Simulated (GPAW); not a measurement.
## KCl (Sylvite): plasmons and their dispersion

Wanted: the plasmon energy of KCl (Sylvite) and how it moves with q.

Main program and level: GPAW 26.7.0; DFT, PBE, plane-wave PAW (GPAW data sets), scalar-relativistic, RPA, finite momentum transfer.

## Step 1: Starting point

Symmetry: Fm-3m, No. 225, cubic system. Conventional cell: a = 6.293 Å, b = 6.293 Å, c = 6.293 Å, α = 90.00°, β = 90.00°, γ = 90.00°. K has 6 Cl at 3.15 Å nearest. Nearest to Cl lie 6 K at 3.15 Å. Farther neighbours and most contacts between anions are not listed.

Coordinates:

```cif
data_structure
_symmetry_space_group_name_H-M 'P 1'
_symmetry_Int_Tables_number 1
_cell_length_a 4.4498
_cell_length_b 4.4498
_cell_length_c 4.4498
_cell_angle_alpha 60.000
_cell_angle_beta 60.000
_cell_angle_gamma 60.000
_cell_volume 62.30
loop_
_atom_site_label
_atom_site_type_symbol
_atom_site_fract_x
_atom_site_fract_y
_atom_site_fract_z
_atom_site_occupancy
K1 K 0.00000 0.00000 0.00000 1
Cl2 Cl 0.50000 0.50000 0.50000 1
```

## Step 2: Bands for the response

The response needs many more empty bands than the density does.

This step: DFT, PBE, plane-wave PAW (GPAW data sets), scalar-relativistic, bands at fixed density (GPAW 26.7.0).

nscf.py

```python
from ase.dft.bandgap import bandgap
from gpaw import GPAW, FermiDirac

calc = GPAW('gs.gpw').fixed_density(kpts={'size': (10, 10, 10), 'gamma': True}, nbands=60, convergence={'bands': 54},
                                    occupations=FermiDirac(0.001), txt='nscf.txt')
print('gap (eV)', bandgap(calc, output=None)[0])
print('direct gap (eV)', bandgap(calc, direct=True, output=None)[0])
print('top band over the Fermi level (eV)', min(calc.get_eigenvalues(kpt=k)[53] for k in range(len(calc.get_ibz_k_points()))) - calc.get_fermi_level())
calc.write('full.gpw', mode='all')
```

The run is started by

```sh
$ OMP_NUM_THREADS=1 python nscf.py
```

Numbers of over 12 decimals in the logs are rounded to 6 here.

What it wrote:

```text
Diagonalizing LCAO Hamiltonian
Converting LCAO to pw mode
convergence criteria:
- Maximum integral of absolute [eigenst]ate change: 4e-08 eV^2 / valence electron
maximum number of iterations: 150

SCF iterations
|iter     |      energy | eigst |  dens |
|iter:   1||             | +4.00 |       |
|iter:   2||             | +2.75 |       |
|iter:   3||             | +1.55 |       |
[...]
|iter:  14||             | -6.90 |       |
|iter:  15||             | -7.19 |       |
|iter:  16||             | -7.47c|       |
SCF steps: 16
  __  _  _
 | _ |_)|_||  |
 |__||  | ||/\| - 26.7.0

Versions:
  Python: 3.12.14
  ASE:    3.29.0
  Numpy:  2.5.5
  Scipy:  1.18.1
  Libxc:  7.0.0

Input parameters:
  mode=PW(ecut=500.0),
  convergence={'bands': 54},
  gpts=array([24, 24, 24]),
  kpts=MonkhorstPack(size=(10, 10, 10), gamma=True),
  maxiter=150,
  nbands=60,
  occupations=Occupations(name='fermi-dirac', width=0.001, fixmagmom=False),
  parallel={},
  xc=XC(name='PBE')

--- standard output ---
gap (eV) 5.193027
direct gap (eV) 5.193027
top band over the Fermi level (eV) 38.157049
```

The job ended after 97 s (1 thread of Arm Neoverse V2, shared host; peak memory 0.23 GiB).

Numbers from this step:

- gap on the k-mesh: 5.193 eV
- direct gap on the mesh: 5.193 eV

## Step 3: Loss at finite momentum

The inverse dielectric function at finite momentum is what electrons and inelastic X-rays measure.

This step: DFT, PBE, plane-wave PAW (GPAW data sets), scalar-relativistic, RPA, finite momentum transfer (GPAW 26.7.0).

eels.py

```python
import numpy as np
from gpaw.response.df import DielectricFunction

df = DielectricFunction('full.gpw', frequencies={'type': 'nonlinear', 'domega0': 0.03, 'omega2': 8},
                        ecut=50,
                        eta=0.15,
                        nbands=54,
                        txt='df.txt')
for i, q_c in enumerate([[0.1000000000, 0.0000000000, 0.0000000000], [0.2000000000, 0.0000000000, 0.0000000000], [0.3000000000, 0.0000000000, 0.0000000000], [0.4000000000, 0.0000000000, 0.0000000000]]):
    df.get_eels_spectrum(xc='RPA', q_c=np.array(q_c), filename=f'eels_{i}.csv')
```

The run is started by

```sh
$ OMP_NUM_THREADS=1 python eels.py
```

What it wrote:

```text
Using integrator: PointIntegrator
NonLinearFrequencyDescriptor(from 0.000 to 73.623 eV, 511 points)
Nonperiodic BCs:  [False False False]
Using integrator: PointIntegrator
NonLinearFrequencyDescriptor(from 0.000 to 73.623 eV, 511 points)
Nonperiodic BCs:  [False False False]

Calculating chi0 body with:
    Ground state adapter containing:
    Number of spins: 1
    Number of kpoints: 1000
    Number of irreducible kpoints: 47
    Number of completely occupied states: 8
    Number of partially occupied states: 8

    Linear response parametrization:
    q_c: [0.1, 0.0, 0.0]
    Number of frequency points: 511
    Planewave cutoff: 50.0
    Number of bands: 54
    Number of planewaves: 58
    Broadening (eta): 0.15

Integrating chi0 body.

Symmetries of q_c:
    Direct symmetries (Uq -> q): 6
    Indirect symmetries (TUq -> q): 0
In total 6 allowed symmetries.

220 groups of equivalent kpoints. 78.0% reduction.

Integral kind: spectral function
```

The job ended after 79 s (1 thread; peak memory 0.29 GiB).

Read-outs, printed or worked out from the files:

- centre of weight of the strongest loss peak in the window: 28.05 eV

The loss function −Im 1/ε(q,E) has structure finer than the step of the table below, so its rows give means over 1 eV, whole bins alone (the curve runs from 0 to 36 eV). Peaks (eV: height): q = 0.17 Å⁻¹ 12.3: 0.854, 21.5: 0.730, 25.1: 0.898, 28.2: 1.41; q = 0.35 Å⁻¹ 12.3: 0.784, 21.5: 0.736, 25.1: 0.891, 28.2: 1.34; q = 0.52 Å⁻¹ 17.9: 0.730, 21.6: 0.730, 25.1: 0.876, 28.2: 1.25; q = 0.69 Å⁻¹ 18.0: 0.715, 21.6: 0.735, 25.1: 0.832, 28.2: 1.14.

The momentum lies along (-0.58, 0.58, 0.58). The loss function −Im 1/ε(q,E) by energy loss; means over each step:

```csv
energy loss (eV),q = 0.17 Å⁻¹,q = 0.35 Å⁻¹,q = 0.52 Å⁻¹,q = 0.69 Å⁻¹
1,7.6e-4,7.2e-4,6.6e-4,5.9e-4
2,0.00162,0.00152,0.00139,0.00123
3,0.00276,0.00257,0.00231,0.00204
4,0.00467,0.00424,0.00371,0.00319
5,0.0149,0.0100,0.00702,0.00542
6,0.0578,0.0495,0.0353,0.0207
7,0.102,0.0929,0.0809,0.0656
8,0.221,0.203,0.178,0.146
9,0.333,0.322,0.305,0.280
10,0.207,0.201,0.187,0.168
11,0.355,0.343,0.324,0.302
12,0.751,0.705,0.632,0.548
13,0.653,0.626,0.576,0.509
14,0.628,0.598,0.552,0.494
15,0.208,0.204,0.199,0.191
16,0.225,0.234,0.245,0.248
17,0.338,0.338,0.338,0.342
18,0.601,0.616,0.628,0.627
19,0.468,0.473,0.477,0.475
20,0.490,0.498,0.507,0.515
21,0.654,0.658,0.663,0.666
22,0.636,0.649,0.662,0.665
23,0.560,0.567,0.572,0.569
24,0.588,0.587,0.591,0.592
25,0.743,0.732,0.723,0.706
26,0.544,0.527,0.513,0.502
27,0.629,0.632,0.644,0.644
28,1.20,1.15,1.10,1.04
29,0.651,0.637,0.618,0.597
30,0.466,0.461,0.453,0.446
31,0.495,0.481,0.480,0.470
32,0.664,0.660,0.667,0.664
33,0.600,0.598,0.596,0.589
34,0.552,0.548,0.545,0.537
35,0.577,0.581,0.585,0.580
```

## Step 4: Outcome

| Property | Result |
| --- | --- |
| centre of weight of the strongest loss peak in the window (loss at finite momentum, q = 0.17 per Å) | 28.0 eV |

In words: At q = 0.17 Å⁻¹ the loss function has distinct maxima near 12.2 eV, 21.4 eV, 25.1 eV and 28.1 eV. Loss at finite momentum: the centre of weight of the main loss peak, taken over the points above half height, moves from 28.0 eV at q = 0.17 Å⁻¹ to 27.9 eV at 0.69 Å⁻¹. Heights and fine structure depend on the k-mesh and the broadening typed. The window ends at 36 eV, and stronger loss can lie above it. Excitons are missing, and the PBE gap shifts the onset of loss.

[Machine, clock and banner lines and Python warnings are left out of the logs.]

[Logs are printed without paths, hosts, clocks, repeated set-up lines and the standing remarks that a program may print on its own settings, such as how far it seeks lower states.]

[Hosts, paths, dates, database ids (printed as entryN), source tags and the programs' standing remarks are cut or masked in the printed files.]
